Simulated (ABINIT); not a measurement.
# LiBr (Fm-3m): a self-consistent loop beyond G0W0, cycle by cycle, part 3 of 3

How far does self-consistency move the gap of LiBr (Fm-3m)?

ABINIT 10.8.3; PBE and many-body steps on it, plane waves. Known limits of the many-body steps: not at the basis limit; no spin-orbit coupling; coarse k mesh.

So far. Step 11 (QSGW, cycle 3): Against the cycle before, the gap moves by +0.161 eV.

### 14. QSGW, cycle 4

This step: QSGW on PBE, plane waves, norm-conserving pseudopotentials.

run.abi

```
acell 3*1.0 Angstrom
rprim 
  0.000000000000 2.750650000000 2.750650000000
  2.750650000000 0.000000000000 2.750650000000
  2.750650000000 2.750650000000 0.000000000000
ntypat 2
znucl 3 35
natom 2
typat 1 2
xred 
  0.000000000000 0.000000000000 0.000000000000
  0.500000000000 0.500000000000 0.500000000000
pp_dirpath "pseudos"
pseudos "Li.upf, Br.upf"
ecut 33
ngkpt 4 4 4
nshiftk 1
shiftk 0 0 0
kptopt 1
chksymbreak 0
istwfk *1
occopt 1
irdwfk 1
optdriver 4
nband 36
gwcalctyp 28
ecutsigx 33
symsigma 0
nkptgw 8
kptgw 
  0.0000000000 0.0000000000 0.0000000000
  0.2500000000 0.0000000000 0.0000000000
  0.5000000000 0.0000000000 0.0000000000
  0.2500000000 0.2500000000 0.0000000000
  0.5000000000 0.2500000000 0.0000000000
  -0.2500000000 0.2500000000 0.0000000000
  0.5000000000 0.5000000000 0.0000000000
  -0.2500000000 0.5000000000 0.2500000000
bdgw 
  1 15
  1 15
  1 15
  1 15
  1 15
  1 15
  1 15
  1 15
ecuteps 4
irdscr 1
ppmodel 1
irdqps 1
rhoqpmix 0.3
indata_prefix "in"
outdata_prefix "out"
tmpdata_prefix "tmp"
```

On the command line:

```console
OMP_NUM_THREADS=1 mpirun -n 4 abinit run.abi > log
```

Numbers of over 12 decimals in the logs are rounded to 6 here.

What it wrote:

```text
.Version 10.8.3 of ABINIT. v10.8.2 released Aug 2026.

 Symmetries : space group Fm -3 m (#225); Bravais cF (face-center cubic)
[... echo of the input left out ...]
== DATASET  1 ==================================================================
-   mpi_nproc: 4, omp_nthreads: 1 (-1 if OMP is not activated)

--- !DatasetInfo
iteration_state: {dtset: 1, }
dimensions: {natom: 2, nkpt: 8, mband: 36, nsppol: 1, nspinor: 1, nspden: 1, mpw: 2637, }
cutoff_energies: {ecut:  33.0, pawecutdg:  -1.0, }
[...]
.  kptgw no:  3; Maximum DeltaE = (  -0.121   0.035) for band index:  2
[...]
.  kptgw no:  7; Maximum DeltaE = (  -0.226   0.032) for band index:  2
.  kptgw no:  8; Maximum DeltaE = (  -0.209   0.015) for band index:  2

== END DATASET(S) ==============================================================
================================================================================

 -outvars: echo values of variables after computation  --------
           etotal      0.0000000000E+00
            nband          36
             nkpt           8
          spgroup         225
 [... the other variables as echoed above ...]

 Calculation completed.
```

Run time: 33 s. Hardware: 4 MPI ranks of Intel Xeon Platinum 8488C (Sapphire Rapids), shared host; peak memory 1 GiB; 2.2 min of CPU time.

Numbers from this step:

| Property | Result |
| --- | --- |
| quasiparticle gap on the mesh | 7.807 eV |
| gap of the density functional on the mesh | 4.938 eV |
| k of the valence top | 0, 0, 0 |
| k of the conduction bottom | 0, 0, 0 |
| least direct quasiparticle gap on the computed points | 7.807 eV |

Against the cycle before, the gap moves by +0.082 eV.

### 15. Screening, 4×4×4 mesh, 36 bands, screening to 108.8 eV

This step: RPA screening on PBE, plane waves, norm-conserving pseudopotentials.

run.abi

```
acell 3*1.0 Angstrom
rprim 
  0.000000000000 2.750650000000 2.750650000000
  2.750650000000 0.000000000000 2.750650000000
  2.750650000000 2.750650000000 0.000000000000
ntypat 2
znucl 3 35
natom 2
typat 1 2
xred 
  0.000000000000 0.000000000000 0.000000000000
  0.500000000000 0.500000000000 0.500000000000
pp_dirpath "pseudos"
pseudos "Li.upf, Br.upf"
ecut 33
ngkpt 4 4 4
nshiftk 1
shiftk 0 0 0
kptopt 1
chksymbreak 0
istwfk *1
occopt 1
irdwfk 1
optdriver 3
nband 36
ecuteps 4
inclvkb 2
awtr 1
symchi 1
gwcalctyp 28
mbpt_sciss 3.100 eV
nqptdm 1
qptdm 
  0 0 0
indata_prefix "in"
outdata_prefix "out"
tmpdata_prefix "tmp"
```

What it wrote:

```text
.Version 10.8.3 of ABINIT. v10.8.2 released Aug 2026.

 Symmetries : space group Fm -3 m (#225); Bravais cF (face-center cubic)
[... echo of the input left out ...]
== DATASET  1 ==================================================================
-   mpi_nproc: 4, omp_nthreads: 1 (-1 if OMP is not activated)

--- !DatasetInfo
iteration_state: {dtset: 1, }
dimensions: {natom: 2, nkpt: 8, mband: 36, nsppol: 1, nspinor: 1, nspden: 1, mpw: 2637, }
cutoff_energies: {ecut:  33.0, pawecutdg:  -1.0, }
[...]
[... chi0 elements left out ...]
 For q-point:  0.000010 0.000020 0.000030
  dielectric constant =   2.7485
  dielectric constant without local fields =   3.1430

  Average fulfillment of the sum rule on Im[epsilon] for q-point    1 :     70.38  [%]
[... wings left out ...]
== END DATASET(S) ==============================================================
================================================================================

 -outvars: echo values of variables after computation  --------
           etotal      0.0000000000E+00
            nband          36
             nkpt           8
          spgroup         225
 [... the other variables as echoed above ...]

 Calculation completed.
```

Wall time 2 s (4 MPI ranks); peak memory 0.12 GiB; 7.2 s of CPU time.

Numbers from this step:

- ε∞ with local fields, on this mesh, along the program's q direction: 2.748
- the same without local fields: 3.143
- plasma frequency: 18.20 eV
- plane waves in the screening matrix: 113

This screening uses the functional's bands under a rigid shift, the mean opening of the cycle before.

### 16. Screening, 4×4×4 mesh, 36 bands, screening to 108.8 eV

This step: RPA screening on PBE from quasiparticle energies and orbitals, plane waves, norm-conserving pseudopotentials.

Changes to run.abi since step 15:

```diff
@@ -29,7 +29,13 @@
 symchi 1
+irdqps 1
 gwcalctyp 28
-mbpt_sciss 3.100 eV
-nqptdm 1
+nqptdm 7
 qptdm 
-  0 0 0
+  0.2500000000 0.0000000000 0.0000000000
+  0.5000000000 0.0000000000 0.0000000000
+  0.2500000000 0.2500000000 0.0000000000
+  0.5000000000 0.2500000000 0.0000000000
+  -0.2500000000 0.2500000000 0.0000000000
+  0.5000000000 0.5000000000 0.0000000000
+  -0.2500000000 0.5000000000 0.2500000000
 indata_prefix "in"
```

mrgscr.stdin

```
2
merged
q0_SCR
out_SCR
1
```

On the command line:

```console
OMP_NUM_THREADS=1 mpirun -n 4 abinit run.abi > log; mrgscr < mrgscr.stdin
```

What it wrote:

```text
.Version 10.8.3 of ABINIT. v10.8.2 released Aug 2026.

 Symmetries : space group Fm -3 m (#225); Bravais cF (face-center cubic)
[... echo of the input left out ...]
== DATASET  1 ==================================================================
-   mpi_nproc: 4, omp_nthreads: 1 (-1 if OMP is not activated)

--- !DatasetInfo
iteration_state: {dtset: 1, }
dimensions: {natom: 2, nkpt: 8, mband: 36, nsppol: 1, nspinor: 1, nspden: 1, mpw: 2637, }
cutoff_energies: {ecut:  33.0, pawecutdg:  -1.0, }
[...]
q-point number  1        q = ( 0.250000, 0.000000, 0.000000) [r.l.u.]
--------------------------------------------------------------------------------
[... chi0 elements left out ...]
  Average fulfillment of the sum rule on Im[epsilon] for q-point    2 :    101.04  [%]

--------------------------------------------------------------------------------
  q-point number  2        q = ( 0.500000, 0.000000, 0.000000) [r.l.u.]
--------------------------------------------------------------------------------
[... chi0 elements left out ...]
  Average fulfillment of the sum rule on Im[epsilon] for q-point    3 :     88.47  [%]

 [... 5 further q-points ...]
```

Elapsed: 3.1 s, on 4 MPI ranks; peak memory 0.27 GiB.

This step gave:

```yaml
plasma_frequency: 18.20 eV
plane_waves_in_the_screening_matrix: 113
```

This screening reads the quasiparticle levels of the cycle before.

### 17. QSGW, cycle 5

This step: QSGW on PBE, plane waves, norm-conserving pseudopotentials.

Changes to run.abi since step 16:

```diff
@@ -23,12 +23,10 @@
 irdwfk 1
-optdriver 3
+optdriver 4
 nband 36
-ecuteps 4
-inclvkb 2
-awtr 1
-symchi 1
-irdqps 1
 gwcalctyp 28
-nqptdm 7
-qptdm 
+ecutsigx 33
+symsigma 0
+nkptgw 8
+kptgw 
+  0.0000000000 0.0000000000 0.0000000000
   0.2500000000 0.0000000000 0.0000000000
@@ -40,2 +38,16 @@
   -0.2500000000 0.5000000000 0.2500000000
+bdgw 
+  1 15
+  1 15
+  1 15
+  1 15
+  1 15
+  1 15
+  1 15
+  1 15
+ecuteps 4
+irdscr 1
+ppmodel 1
+irdqps 1
+rhoqpmix 0.3
 indata_prefix "in"
```

On the command line:

```console
OMP_NUM_THREADS=1 mpirun -n 4 abinit run.abi > log
```

What it wrote:

```text
.Version 10.8.3 of ABINIT. v10.8.2 released Aug 2026.

 Symmetries : space group Fm -3 m (#225); Bravais cF (face-center cubic)
[... echo of the input left out ...]
== DATASET  1 ==================================================================
-   mpi_nproc: 4, omp_nthreads: 1 (-1 if OMP is not activated)

--- !DatasetInfo
iteration_state: {dtset: 1, }
dimensions: {natom: 2, nkpt: 8, mband: 36, nsppol: 1, nspinor: 1, nspden: 1, mpw: 2637, }
cutoff_energies: {ecut:  33.0, pawecutdg:  -1.0, }
[...]
.  kptgw no:  3; Maximum DeltaE = (  -0.035   0.031) for band index:  2
[...]
.  kptgw no:  7; Maximum DeltaE = (   0.073  -0.016) for band index:  2
.  kptgw no:  8; Maximum DeltaE = (   0.022  -0.001) for band index:  7

== END DATASET(S) ==============================================================
================================================================================

 -outvars: echo values of variables after computation  --------
           etotal      0.0000000000E+00
            nband          36
             nkpt           8
          spgroup         225
 [... the other variables as echoed above ...]

 Calculation completed.
```

Run time: 32 s. Hardware: 4 MPI ranks; peak memory 1 GiB; 2.1 min of CPU time.

Numbers from this step:

| Quantity | Value |
| --- | --- |
| quasiparticle gap on the mesh | 7.847 eV |
| gap of the density functional on the mesh | 4.938 eV |
| k of the valence top | 0, 0, 0 |
| k of the conduction bottom | 0, 0, 0 |
| least direct quasiparticle gap on the computed points | 7.847 eV |

Against the cycle before, the gap moves by +0.040 eV.

### 18. Screening, 4×4×4 mesh, 36 bands, screening to 108.8 eV

This step: RPA screening on PBE, plane waves, norm-conserving pseudopotentials.

run.abi

```
acell 3*1.0 Angstrom
rprim 
  0.000000000000 2.750650000000 2.750650000000
  2.750650000000 0.000000000000 2.750650000000
  2.750650000000 2.750650000000 0.000000000000
ntypat 2
znucl 3 35
natom 2
typat 1 2
xred 
  0.000000000000 0.000000000000 0.000000000000
  0.500000000000 0.500000000000 0.500000000000
pp_dirpath "pseudos"
pseudos "Li.upf, Br.upf"
ecut 33
ngkpt 4 4 4
nshiftk 1
shiftk 0 0 0
kptopt 1
chksymbreak 0
istwfk *1
occopt 1
irdwfk 1
optdriver 3
nband 36
ecuteps 4
inclvkb 2
awtr 1
symchi 1
gwcalctyp 28
mbpt_sciss 3.139 eV
nqptdm 1
qptdm 
  0 0 0
indata_prefix "in"
outdata_prefix "out"
tmpdata_prefix "tmp"
```

What it wrote:

```text
.Version 10.8.3 of ABINIT. v10.8.2 released Aug 2026.

 Symmetries : space group Fm -3 m (#225); Bravais cF (face-center cubic)
[... echo of the input left out ...]
== DATASET  1 ==================================================================
-   mpi_nproc: 4, omp_nthreads: 1 (-1 if OMP is not activated)

--- !DatasetInfo
iteration_state: {dtset: 1, }
dimensions: {natom: 2, nkpt: 8, mband: 36, nsppol: 1, nspinor: 1, nspden: 1, mpw: 2637, }
cutoff_energies: {ecut:  33.0, pawecutdg:  -1.0, }
[...]
[... chi0 elements left out ...]
 For q-point:  0.000010 0.000020 0.000030
  dielectric constant =   2.7431
  dielectric constant without local fields =   3.1358

  Average fulfillment of the sum rule on Im[epsilon] for q-point    1 :     70.47  [%]
[... wings left out ...]
== END DATASET(S) ==============================================================
================================================================================

 -outvars: echo values of variables after computation  --------
           etotal      0.0000000000E+00
            nband          36
             nkpt           8
          spgroup         225
 [... the other variables as echoed above ...]

 Calculation completed.
```

Run time: 2.1 s. Hardware: 4 MPI ranks; peak memory 0.12 GiB; 7.7 s of CPU time.

This step gave:

```yaml
eps_infinity_with_local_fields_on_this_mesh_along_the_program_s_q_direction: 2.743
the_same_without_local_fields: 3.136
plasma_frequency: 18.20 eV
plane_waves_in_the_screening_matrix: 113
```

This screening uses the functional's bands under a rigid shift, the mean opening of the cycle before.

### 19. Screening, 4×4×4 mesh, 36 bands, screening to 108.8 eV

This step: RPA screening on PBE from quasiparticle energies and orbitals, plane waves, norm-conserving pseudopotentials.

Changes to run.abi since step 18:

```diff
@@ -29,7 +29,13 @@
 symchi 1
+irdqps 1
 gwcalctyp 28
-mbpt_sciss 3.139 eV
-nqptdm 1
+nqptdm 7
 qptdm 
-  0 0 0
+  0.2500000000 0.0000000000 0.0000000000
+  0.5000000000 0.0000000000 0.0000000000
+  0.2500000000 0.2500000000 0.0000000000
+  0.5000000000 0.2500000000 0.0000000000
+  -0.2500000000 0.2500000000 0.0000000000
+  0.5000000000 0.5000000000 0.0000000000
+  -0.2500000000 0.5000000000 0.2500000000
 indata_prefix "in"
```

mrgscr.stdin is that of step 16.

On the command line:

```console
OMP_NUM_THREADS=1 mpirun -n 4 abinit run.abi > log; mrgscr < mrgscr.stdin
```

What it wrote:

```text
.Version 10.8.3 of ABINIT. v10.8.2 released Aug 2026.

 Symmetries : space group Fm -3 m (#225); Bravais cF (face-center cubic)
[... echo of the input left out ...]
== DATASET  1 ==================================================================
-   mpi_nproc: 4, omp_nthreads: 1 (-1 if OMP is not activated)

--- !DatasetInfo
iteration_state: {dtset: 1, }
dimensions: {natom: 2, nkpt: 8, mband: 36, nsppol: 1, nspinor: 1, nspden: 1, mpw: 2637, }
cutoff_energies: {ecut:  33.0, pawecutdg:  -1.0, }
[...]
q-point number  1        q = ( 0.250000, 0.000000, 0.000000) [r.l.u.]
--------------------------------------------------------------------------------
[... chi0 elements left out ...]
  Average fulfillment of the sum rule on Im[epsilon] for q-point    2 :    101.13  [%]

--------------------------------------------------------------------------------
  q-point number  2        q = ( 0.500000, 0.000000, 0.000000) [r.l.u.]
--------------------------------------------------------------------------------
[... chi0 elements left out ...]
  Average fulfillment of the sum rule on Im[epsilon] for q-point    3 :     88.53  [%]

 [... 5 further q-points ...]
```

The job ended after 3 s (4 MPI ranks; peak memory 0.27 GiB).

This step gave:

```
plasma frequency                    : 18.20 eV
plane waves in the screening matrix : 113
```

This screening reads the quasiparticle levels of the cycle before.

### 20. QSGW, cycle 6

This step: QSGW on PBE, plane waves, norm-conserving pseudopotentials.

Changes to run.abi since step 19:

```diff
@@ -23,12 +23,10 @@
 irdwfk 1
-optdriver 3
+optdriver 4
 nband 36
-ecuteps 4
-inclvkb 2
-awtr 1
-symchi 1
-irdqps 1
 gwcalctyp 28
-nqptdm 7
-qptdm 
+ecutsigx 33
+symsigma 0
+nkptgw 8
+kptgw 
+  0.0000000000 0.0000000000 0.0000000000
   0.2500000000 0.0000000000 0.0000000000
@@ -40,2 +38,16 @@
   -0.2500000000 0.5000000000 0.2500000000
+bdgw 
+  1 15
+  1 15
+  1 15
+  1 15
+  1 15
+  1 15
+  1 15
+  1 15
+ecuteps 4
+irdscr 1
+ppmodel 1
+irdqps 1
+rhoqpmix 0.3
 indata_prefix "in"
```

On the command line:

```console
OMP_NUM_THREADS=1 mpirun -n 4 abinit run.abi > log
```

What it wrote:

```text
.Version 10.8.3 of ABINIT. v10.8.2 released Aug 2026.

 Symmetries : space group Fm -3 m (#225); Bravais cF (face-center cubic)
[... echo of the input left out ...]
== DATASET  1 ==================================================================
-   mpi_nproc: 4, omp_nthreads: 1 (-1 if OMP is not activated)

--- !DatasetInfo
iteration_state: {dtset: 1, }
dimensions: {natom: 2, nkpt: 8, mband: 36, nsppol: 1, nspinor: 1, nspden: 1, mpw: 2637, }
cutoff_energies: {ecut:  33.0, pawecutdg:  -1.0, }
[...]
.  kptgw no:  3; Maximum DeltaE = (  -0.041   0.008) for band index:  3
[...]
.  kptgw no:  7; Maximum DeltaE = (  -0.081  -0.009) for band index:  2
.  kptgw no:  8; Maximum DeltaE = (  -0.025   0.002) for band index:  2

== END DATASET(S) ==============================================================
================================================================================

 -outvars: echo values of variables after computation  --------
           etotal      0.0000000000E+00
            nband          36
             nkpt           8
          spgroup         225
 [... the other variables as echoed above ...]

 Calculation completed.
```

Elapsed: 33 s, on 4 MPI ranks; peak memory 1 GiB.

Numbers from this step:

* quasiparticle gap on the mesh: 7.859 eV
* gap of the density functional on the mesh: 4.938 eV
* k of the valence top: 0, 0, 0
* k of the conduction bottom: 0, 0, 0
* least direct quasiparticle gap on the computed points: 7.859 eV

Against the cycle before, the gap moves by +0.012 eV.

### 21. Side by side

Times are wall times on 4 MPI ranks of Intel Xeon Platinum 8488C (Sapphire Rapids), shared host, good to a factor of about two. A run's time includes the screening step that it read.

```csv
run,mesh,bands,screening cutoff (eV),DFT gap (eV),gap on the mesh (eV),direct (eV),ε∞ used,time
G0W0,4×4×4,36,108.8,4.938,6.868,6.868,3.34,5.6 s
"QSGW, cycle 1",4×4×4,36,108.8,4.938,7.285,7.285,3.34,35 s
"QSGW, cycle 2",4×4×4,36,108.8,4.938,7.564,7.564,2.82,38 s
"QSGW, cycle 3",4×4×4,36,108.8,4.938,7.725,7.725,2.78,38 s
"QSGW, cycle 4",4×4×4,36,108.8,4.938,7.807,7.807,2.76,38 s
"QSGW, cycle 5",4×4×4,36,108.8,4.938,7.847,7.847,2.75,37 s
"QSGW, cycle 6",4×4×4,36,108.8,4.938,7.859,7.859,2.74,38 s
```

### 22. Summary of results

* G0W0: 6.868 eV
* QSGW, cycle 1: 7.285 eV
* QSGW, cycle 2: 7.564 eV
* QSGW, cycle 3: 7.725 eV
* QSGW, cycle 4: 7.807 eV
* QSGW, cycle 5: 7.847 eV
* QSGW, cycle 6: 7.859 eV
* known limits: not at the basis limit; no spin-orbit coupling; coarse k mesh

Only the bands that the input lists are updated; the others, empty or deep, keep the functional's energies or take a rigid shift. QSGW ends at 7.86 eV, +0.99 eV from G0W0, after 6 cycles that took 3.7 min beside the first screening; the last moved the gap by 0.012 eV. Bands and cutoff are finite, so the gap is not at the basis limit. The miss can reach some tenths of an eV and take either sign; the mesh is an error of its own. The 4×4×4 mesh is coarse for this cell, which bears on the long-range parts of exchange and screening. In the updated screening the q = 0 part is built from Kohn-Sham bands under a rigid shift, the other q from the quasiparticle levels. The many-body steps are scalar-relativistic: spin-orbit coupling is not in them.

[Paths, hosts, dates, memory and timing lines, banners, echoed tables and standing remarks are left out of the program output.]

[Logs are printed without paths, hosts, clocks, repeated set-up lines and the standing remarks that a program may print on its own settings, such as how far it seeks lower states.]

[Runs of the session that timed out or met a known fault of the program may be left out.]

[Hosts, paths, dates, database ids (printed as entryN), source tags and the programs' standing remarks are cut or masked in the printed files.]

[G0W0 gaps are taken among the corrected bands and points alone; a level outside them can change the order at an edge.]

[Where the unnamed code stands beside ABINIT at settings called matched, ABINIT's density can come from a denser mesh and the files from another edition; pairs whose starting gaps differed by over 0.03 eV were left out, so agreement reads better than it is.]
